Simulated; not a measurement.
**EuCr2As2: which magnetic order is lowest**

Does EuCr2As2 prefer parallel or opposed moments?

Program: an electronic-structure code. Level of theory: PBEsol with U = 6 eV on Eu f; plane-wave spin-polarised DFT, collinear, default PAW files, self-consistent single point. Results are calculated unless marked as measured.

## Step 1: Starting point

It takes space group I4/mmm (No. 139, tetragonal). The conventional cell has a = 4.033 Å, b = 4.033 Å, c = 11.916 Å, α = 90.00°, β = 90.00°, γ = 90.00°. Nearest to Eu lie 8 As at 3.27 Å and 8 Cr at 3.60 Å. Nearest to Cr lie 4 As at 2.44 Å and 4 Cr at 2.85 Å and 4 Eu at 3.60 Å. Nearest to As lie 4 Cr at 2.44 Å and 1 As at 3.20 Å and 4 Eu at 3.27 Å. Farther neighbours are not listed.

## Step 2: Run 1 (ferro +++)

The first start has every moment pointing the same way.

input.yaml

```yaml
crystal:
  lattice:
    - [-2.016698, 2.016698, 5.958226]
    - [2.016698, -2.016698, 5.958226]
    - [2.016698, 2.016698, -5.958226]
  atoms:
    - { symbol: Eu, position: [0.0, 0.0, 0.0], spin: 7.0 }
    - { symbol: Cr, position: [0.75, 0.25, 0.5], spin: 2.5 }
    - { symbol: Cr, position: [0.25, 0.75, 0.5], spin: 2.5 }
    - { symbol: As, position: [0.634235, 0.634235, 0.0] }
    - { symbol: As, position: [0.365765, 0.365765, 0.0] }
magnetization:
  spin_polarized: true
kpoints:
  mp_grid: { grid: [14, 14, 14] }
hamiltonian:
  xc: pbesol
  hubbard:
    sites: [{ species: Eu, l: f, u_eff: 6.0 }]
    projectors: ortho-atomic
scf:
  occupations: { method: fermi_dirac, width: 0.1 }
  lower_state_search: "off"
checkpoint:
  write: ground.run
  compress: false
  write_wavefunctions: false
  write_every: 100000
```

On the command line:

```bash
$ dft run input.yaml --threads 4 --pin off --max-ram 8192MiB --backend cpu --events-out ev --progress --plain --runs-dir out
```

Numbers of over 12 decimals in the logs are rounded to 6 here.

The program printed:

```text
basis.fft_grid_basis auto: the FFT boxes are laid along the combinations [[1, 0, 1], [0, 1, 1], [0, 0, 1]] of the cell's own vectors, 4.033, 4.033 and 6.606 Å long. The dense box has 27×27×45 points. Along the cell's own vectors, as sized, it would have 45×45×45, 2.78 times as many. Of the 16 symmetry operations that the crystal satisfies within crystal.symmetry.tolerance (time reversal apart; of a slab, those that k [...]
Engine: dft, aarch64-unknown-linux-gnu
Pseudopotentials: kind: paw
Pseudopotential: Eu, paw, valence charge 17, recommended cutoff 420 eV (normal), Eu.paw
Pseudopotential: Cr, paw, valence charge 14, recommended cutoff 420 eV (normal), Cr.paw
Pseudopotential: As, paw, valence charge 15, recommended cutoff 420 eV (normal), As.paw
Functional definition: PBEsol
  exchange = pbesol_x
  correlation = pbesol_c
Crystal: 5 atoms, lattice volume = 96.930 Å³
Basis set: ecut = 420 eV, 1887 PW (Γ), FFT grids on a1+a3, a2+a3, a3
Bands: 53, of which v1, the nominal top of the filled ones, is band 38 counted from 1 (37 counted from 0)
Symmetry: 16 space group operations
Space group: I4/mmm (ITA 139), of the structure as read, at distance tolerance 4.6e-5 Å
Magnetic group: BNS 139.531 (UNI 1191), of the structure as read, at distance tolerance 4.6e-5 Å
k-points: 244 of 2744
Non-local potential: Eu, projectors of the file, l = 0: 3, l = 1: 2, l = 2: 2, l = 3: 3
Non-local potential: Cr, projectors of the file, l = 0: 3, l = 1: 2, l = 2: 3, l = 3: 1
Non-local potential: As, projectors of the file, l = 0: 2, l = 1: 2, l = 2: 3, l = 3: 1
PAW form: soft (Blöchl's): semilocal exchange-correlation on the pseudo side does not see the compensation charge
PAW frozen core: Eu, regenerated for the run's functional, and the local potential with it (the file was generated under x = pbe(κ = 0.804, μ = 0.219515), c = pbe(β = 0.066725))
PAW frozen core: Cr, regenerated for the run's functional, and the local potential with it (the file was generated under x = pbe(κ = 0.804, μ = 0.219515), c = pbe(β = 0.066725))
PAW frozen core: As, regenerated for the run's functional, and the local potential with it (the file was generated under x = pbe(κ = 0.804, μ = 0.219515), c = pbe(β = 0.066725))
PAW one-centre angular grid: Eu, 590 points (default); XC on 64 Gauss nodes
PAW one-centre angular grid: Cr, 590 points (default); XC on 64 Gauss nodes
PAW one-centre angular grid: As, 590 points (default); XC on 64 Gauss nodes
Initial density: superposition of atomic densities (chi_scale 0.1, normalization cell)
Starting moments: Σ|m| = 12 μB on 3 of 5 sites
Initial wavefunctions: pseudopotential atomic-orbital guess
Functional: x = pbesol(κ = 0.804, μ = 0.123457), c = pbesol(β = 0.046)
SCF iter   1: F=—  HF=-24992.735599 eV  |F-HF|=—  |Δ(HF+E_count)|=         —  Δρ=2.54e-1 (↑2.54e-1 ↓1.60e-1)  dr2=3.85e1  dr2_m=3.34e1  M=10.500 μB ∫|m|=10.721 μB  β_m=0.30  ethr=3.10e-3  ⟨swp⟩=6.2  Hψ=87672  notcnv=0
preconditioner: auto → Kerker (q_TF=auto, 2.614 Å⁻¹)  [metal: Δε(μ)=0.001 eV  Ē_g=10.229 eV  σ=0.100 eV  W_gap=0.00  n_scr=32 (ndim 8)  ℏωp=22.9 eV  f_vac=0.000  D(μ)=5.99/eV (n_scr^D=62)]
spin=Collinear: Kerker preconditioning applied to the charge; magnetization (m = ρ↑ − ρ↓) channel mixes plain (no charge-response kernel on spin).
SCF iter   2: F=—  HF=-24989.917291 eV  |F-HF|=—  |Δ(HF+E_count)|=    2.82e0  Δρ=1.41e-1 (↑1.41e-1 ↓1.13e-1)  dr2=1.71e0  dr2_m=1.41e1  M=11.346 μB ∫|m|=11.655 μB  β_m=0.30  ethr=3.10e-3  ⟨swp⟩=3.6  Hψ=59013  notcnv=0  defer=2058
SCF iter   3: F=—  HF=-24990.371073 eV  |F-HF|=—  |Δ(HF+E_count)|=   4.54e-1  Δρ=9.86e-2 (↑9.86e-2 ↓7.99e-2)  dr2=9.59e-1  dr2_m=6.96e0  M=11.252 μB ∫|m|=11.575 μB  β_m=0.30  ethr=2.28e-3  ⟨swp⟩=2.2  Hψ=34285  notcnv=0  defer=2193
SCF iter   4: F=—  HF=-24990.465194 eV  |F-HF|=—  |Δ(HF+E_count)|=   9.41e-2  Δρ=6.21e-2 (↑5.21e-2 ↓6.21e-2)  dr2=3.03e-1  dr2_m=2.88e0  M=11.203 μB ∫|m|=11.551 μB  β_m=1.00  ethr=1.28e-3  ⟨swp⟩=3.3  Hψ=48807  notcnv=0  defer=2199
SCF iter   5: F=—  HF=-24989.972360 eV  |F-HF|=—  |Δ(HF+E_count)|=   4.93e-1  Δρ=1.91e-2 (↑1.91e-2 ↓4.50e-3)  dr2=2.43e-1  dr2_m=1.10e-1  M=11.263 μB ∫|m|=11.663 μB  β_m=1.00  ethr=4.04e-4  ⟨swp⟩=3.1  Hψ=51450  notcnv=0  defer=2233
SCF iter   6: F=—  HF=-24990.272900 eV  |F-HF|=—  |Δ(HF+E_count)|=   3.01e-1  Δρ=4.69e-3 (↑4.69e-3 ↓1.76e-3)  dr2=3.69e-2  dr2_m=4.29e-3  M=11.275 μB ∫|m|=11.685 μB  β_m=0.30  ethr=3.24e-4  ⟨swp⟩=2.5  Hψ=47885  notcnv=0  defer=2204
Mixer restart at iter 6: flushing history
spin-set hold released at iteration 6 (site moments contracting): the magnetisation degrees of freedom join the quasi-Newton model from the next iteration; the mixer history was flushed
SCF iter   7: F=—  HF=-24990.514993 eV  |F-HF|=—  |Δ(HF+E_count)|=   2.42e-1  Δρ=1.94e-3 (↑1.94e-3 ↓1.66e-3)  dr2=1.54e-2  dr2_m=1.67e-3  M=11.273 μB ∫|m|=11.682 μB  β_m=0.52  ethr=4.92e-5  ⟨swp⟩=2.2  Hψ=44718  notcnv=0  defer=2157
SCF iter   8: F=—  HF=-24990.752878 eV  |F-HF|=—  |Δ(HF+E_count)|=   2.38e-1  Δρ=1.43e-3 (↑9.67e-4 ↓1.43e-3)  dr2=4.25e-3  dr2_m=3.08e-4  M=11.296 μB ∫|m|=11.705 μB  β_m=0.53  ethr=2.06e-5  ⟨swp⟩=2.2  Hψ=45247  notcnv=0  defer=2140
SCF iter   9: F=—  HF=-24990.763325 eV  |F-HF|=—  |Δ(HF+E_count)|=   1.04e-2  Δρ=1.26e-3 (↑1.26e-3 ↓6.45e-4)  dr2=2.98e-3  dr2_m=6.59e-4  M=11.312 μB ∫|m|=11.724 μB  β_m=0.57  ethr=5.66e-6  ⟨swp⟩=2.1  Hψ=42988  notcnv=0  defer=2117
SCF iter  10: F=—  HF=-24990.763357 eV  |F-HF|=—  |Δ(HF+E_count)|=   3.20e-5  Δρ=6.05e-4 (↑5.07e-4 ↓6.05e-4)  dr2=7.96e-4  dr2_m=1.55e-4  M=11.317 μB ∫|m|=11.728 μB  β_m=0.73  ethr=3.97e-6  ⟨swp⟩=2.1  Hψ=27919  notcnv=0  defer=2058
SCF iter  11: F=—  HF=-24990.763389 eV  |F-HF|=—  |Δ(HF+E_count)|=   3.20e-5  Δρ=5.11e-4 (↑5.11e-4 ↓1.44e-4)  dr2=3.58e-4  dr2_m=8.20e-5  M=11.337 μB ∫|m|=11.751 μB  β_m=0.87  ethr=1.06e-6  ⟨swp⟩=2.1  Hψ=36014  notcnv=0  defer=2019
SCF iter  12: F=—  HF=-24990.763392 eV  |F-HF|=—  |Δ(HF+E_count)|=   2.98e-6  Δρ=2.72e-4 (↑2.72e-4 ↓6.19e-5)  dr2=7.17e-5  dr2_m=2.21e-5  M=11.349 μB ∫|m|=11.764 μB  β_m=0.93  ethr=4.77e-7  ⟨swp⟩=1.5  Hψ=25180  notcnv=0  defer=2000
SCF iter  13: F=—  HF=-24990.763399 eV  |F-HF|=—  |Δ(HF+E_count)|=   6.50e-6  Δρ=5.21e-5 (↑3.13e-5 ↓5.21e-5)  dr2=3.81e-6  dr2_m=1.28e-6  M=11.355 μB ∫|m|=11.771 μB  β_m=0.97  ethr=9.57e-8  ⟨swp⟩=2.1  Hψ=35601  notcnv=0  defer=1989
SCF iter  14: F=—  HF=-24990.763400 eV  |F-HF|=—  |Δ(HF+E_count)|=   1.06e-6  Δρ=2.45e-5 (↑2.45e-5 ↓8.67e-6)  dr2=8.10e-7  dr2_m=1.31e-7  M=11.358 μB ∫|m|=11.775 μB  β_m=0.85  ethr=5.08e-9  ⟨swp⟩=2.0  Hψ=39596  notcnv=0  defer=1989
SCF iter  15: F=—  HF=-24990.763399 eV  |F-HF|=—  |Δ(HF+E_count)|=   4.85e-7  Δρ=1.04e-5 (↑1.04e-5 ↓5.83e-6)  dr2=1.69e-7  dr2_m=2.33e-8  M=11.358 μB ∫|m|=11.775 μB  β_m=0.89  ethr=1.08e-9  ⟨swp⟩=2.3  Hψ=38964  notcnv=0  defer=1989
SCF iter  16: F=—  HF=-24990.763399 eV  |F-HF|=—  |Δ(HF+E_count)|=   1.74e-8  Δρ=4.69e-6 (↑4.69e-6 ↓3.65e-6)  dr2=1.02e-7  dr2_m=2.17e-9  M=11.358 μB ∫|m|=11.775 μB  β_m=0.90  ethr=1.33e-10  ⟨swp⟩=11.6  Hψ=95114  notcnv=0
SCF iter  17: F=-24990.763399 eV  HF=-24990.763399 eV  |F-HF|=7.05e-9  |Δ(HF+E_count)|=   1.44e-8  Δρ=2.53e-6 (↑2.53e-6 ↓9.95e-7)  dr2=9.19e-9  dr2_m=1.14e-9  M=11.358 μB ∫|m|=11.775 μB  ethr=1.33e-10  ⟨swp⟩=3.0  Hψ=50390  notcnv=0
SCF 1 converged in 17 iterations: F = -24990.763399 eV  dr2 = 9.19e-9
  greatest PAW one-centre occupation: 1.000 electrons in one spin orbital (limit 2), on the Cr atom at site 2 (counted from 0), in its partial waves of l = 0
SCF converged after 17 iterations
Magnetization: 11.3582 μB (43.1791 up, 31.8209 down)
Absolute magnetization: 11.7688 μB (∫|ρ↑−ρ↓|, with the PAW one-centre terms)
Spin contamination: 0.1193 ħ² per cell (⟨S²⟩ above its minimum at these occupations)
Per-site moments (μB) at R_I (Å): [(6.928820, 1.348874), (1.958648, 1.007895), (1.958648, 1.007895), (-0.076208, 1.007895), (-0.076208, 1.007895)]
Free energy (F): -24990.763399 eV
Harris-Foulkes:  -24990.763399 eV  (|F-HF|=7.05e-9)
Internal energy: -24990.617967 eV  (E = F + TS)
E sigma→0 (E₀):  -24990.690683 eV
Entropy (-TS):   -0.145432 eV (-29.086 meV/atom)
Fermi energy:    13.277165 eV
--- Per-component energies (eV) ---
  E_band       = -800.347355
  E_kinetic    = 1245.359450
  E_local      = -8418.009748  (includes V_loc(G=0)·N_el)
  E_nonlocal   = -685.452079
  E_hartree    = 4023.433668
  E_xc         = -609.456693
  E_vxc        = -714.717771  (∫ρ·V_xc dr)
  E_hubbard    = 0.193559  (on-site DFT+U / exact-exchange correction)
  E_vhub       = -20.472982  (the Hubbard potential's part of the band-sum identity)
  E_paw        = -12217.879808  (= ΣΔE_a)
  E_vpaw       = -253.929081  (= ΣTr[D̂ρ^β])
  E_aug_tail   = 0.000743  (compensation charges beyond the density's cutoff)
  E_ewald      = -8331.646746
  E_core_change = 2.839687  (= ΣΔE_core)
  E_smearing   = -0.145432  (= −TS)
  E_closure    = -0.000000  (closes the sum)
  Σ components = -24990.763399   (vs F -24990.763399, Δ=0.00e0)
Occupation matrices written to <dir>
```

It took 80 s on 4 threads of Arm Neoverse V1, shared host; peak memory 2 GiB; 5.1 min of CPU time.

In the SCF lines HF is the Harris–Foulkes energy and dr2 the Hartree energy of the density residual, in eV; the loop may stop once dr2 is under the threshold and the program's other checks hold. Hψ counts applications of the Hamiltonian.

Site moment by atom:

```
atom  site moment (μB)
 Eu1              6.93
 Cr2              1.96
 Cr3              1.96
 As4             -0.08
 As5             -0.08
```

The run ends ferromagnetic, with moments up to 6.93 μB.

## Step 3: Run 2 (ferri ++−)

Now an order with opposed moments, at the same cutoff and smearing.

Edit input.yaml of step 2 so:

```diff
@@ -8,3 +8,3 @@
     - { symbol: Cr, position: [0.75, 0.25, 0.5], spin: 2.5 }
-    - { symbol: Cr, position: [0.25, 0.75, 0.5], spin: 2.5 }
+    - { symbol: Cr, position: [0.25, 0.75, 0.5], spin: -2.5 }
     - { symbol: As, position: [0.634235, 0.634235, 0.0] }
```

The program printed:

```text
[...]
Crystal: 5 atoms, lattice volume = 96.930 Å³
Basis set: ecut = 420 eV, 1887 PW (Γ), FFT grids on a1+a3, a2+a3, a3
Bands: 53, of which v1, the nominal top of the filled ones, is band 38 counted from 1 (37 counted from 0)
Symmetry: 8 space group operations
[...]
k-points: 244 of 2744 (time reversal used)
[...]
Starting moments: Σ|m| = 12 μB on 3 of 5 sites
[...]
SCF iter   1: F=—  HF=-24993.255347 eV  |F-HF|=—  |Δ(HF+E_count)|=         —  Δρ=2.33e-1 (↑2.33e-1 ↓1.84e-1)  dr2=3.93e1  dr2_m=3.24e1  M=7.406 μB ∫|m|=11.084 μB  β_m=0.30  ethr=3.10e-3  ⟨swp⟩=6.2  Hψ=89255  notcnv=0  defer=52
[...]
SCF iter  17: F=—  HF=-24990.977785 eV  |F-HF|=—  |Δ(HF+E_count)|=   2.64e-4  Δρ=1.54e-4 (↑1.54e-4 ↓1.49e-4)  dr2=1.07e-6  dr2_m=2.03e-5  M=6.933 μB ∫|m|=12.452 μB  β_m=0.30  ethr=1.20e-9  ⟨swp⟩=3.0  Hψ=50497  notcnv=0  defer=2170
[...]
spin-set hold released at iteration 17 (site moments' squared step at or under half its running peak, from the soft ceiling on): the magnetisation degrees of freedom join the quasi-Newton model from the next iteration; the mixer history was flushed
SCF iter  18: F=—  HF=-24990.977964 eV  |F-HF|=—  |Δ(HF+E_count)|=   1.78e-4  Δρ=1.98e-4 (↑1.81e-4 ↓1.98e-4)  dr2=1.19e-6  dr2_m=3.16e-5  M=6.933 μB ∫|m|=12.456 μB  β_m=0.61  ethr=1.20e-9  ⟨swp⟩=2.2  Hψ=43186  notcnv=0  defer=2171
[...]
SCF iter  25: F=-24990.978194 eV  HF=-24990.978194 eV  |F-HF|=3.57e-9  |Δ(HF+E_count)|=   2.53e-8  Δρ=2.58e-6 (↑2.58e-6 ↓1.81e-6)  dr2=7.90e-9  dr2_m=3.20e-9  M=6.931 μB ∫|m|=12.479 μB  ethr=1.33e-10  ⟨swp⟩=10.7  Hψ=96419  notcnv=0
SCF 1 converged in 25 iterations: F = -24990.978194 eV  dr2 = 7.90e-9
[...]
SCF converged after 25 iterations
Magnetization: 6.9310 μB (40.9655 up, 34.0345 down)
Absolute magnetization: 12.4840 μB (∫|ρ↑−ρ↓|, with the PAW one-centre terms)
[...]
Per-site moments (μB) at R_I (Å): [(6.931603, 1.348874), (2.211624, 1.007895), (-2.323263, 1.007895), (-0.020276, 1.007895), (-0.020276, 1.007895)]
Free energy (F): -24990.978194 eV
[...]
Internal energy: -24990.856554 eV  (E = F + TS)
E sigma→0 (E₀):  -24990.917374 eV
Entropy (-TS):   -0.121640 eV (-24.328 meV/atom)
Fermi energy:    13.264045 eV
[...]
Occupation matrices written to <dir>
```

It took 3.3 min on 4 threads; peak memory 2.1 GiB.

Site moment by atom:

```
atom  site moment (μB)
 Eu1              6.93
 Cr2              2.21
 Cr3             -2.32
 As4             -0.02
 As5             -0.02
```

The run ends ferrimagnetic, with moments up to 6.93 μB, 43.0 meV an atom below the first run in free energy.

[end of part 1 of 2]

[Logs and program files are shortened in this print: banners, set-up blocks, solver, clock and traceback lines can be left out without a mark of their own.]

[Logs are printed without paths, hosts, clocks, repeated set-up lines and the standing remarks that a program may print on its own settings, such as how far it seeks lower states.]

[Hosts, paths, dates, database ids (printed as entryN), source tags and the programs' standing remarks are cut or masked in the printed files.]

[Where a cell is said to come from a database of computed structures, the database is the Materials Project.]
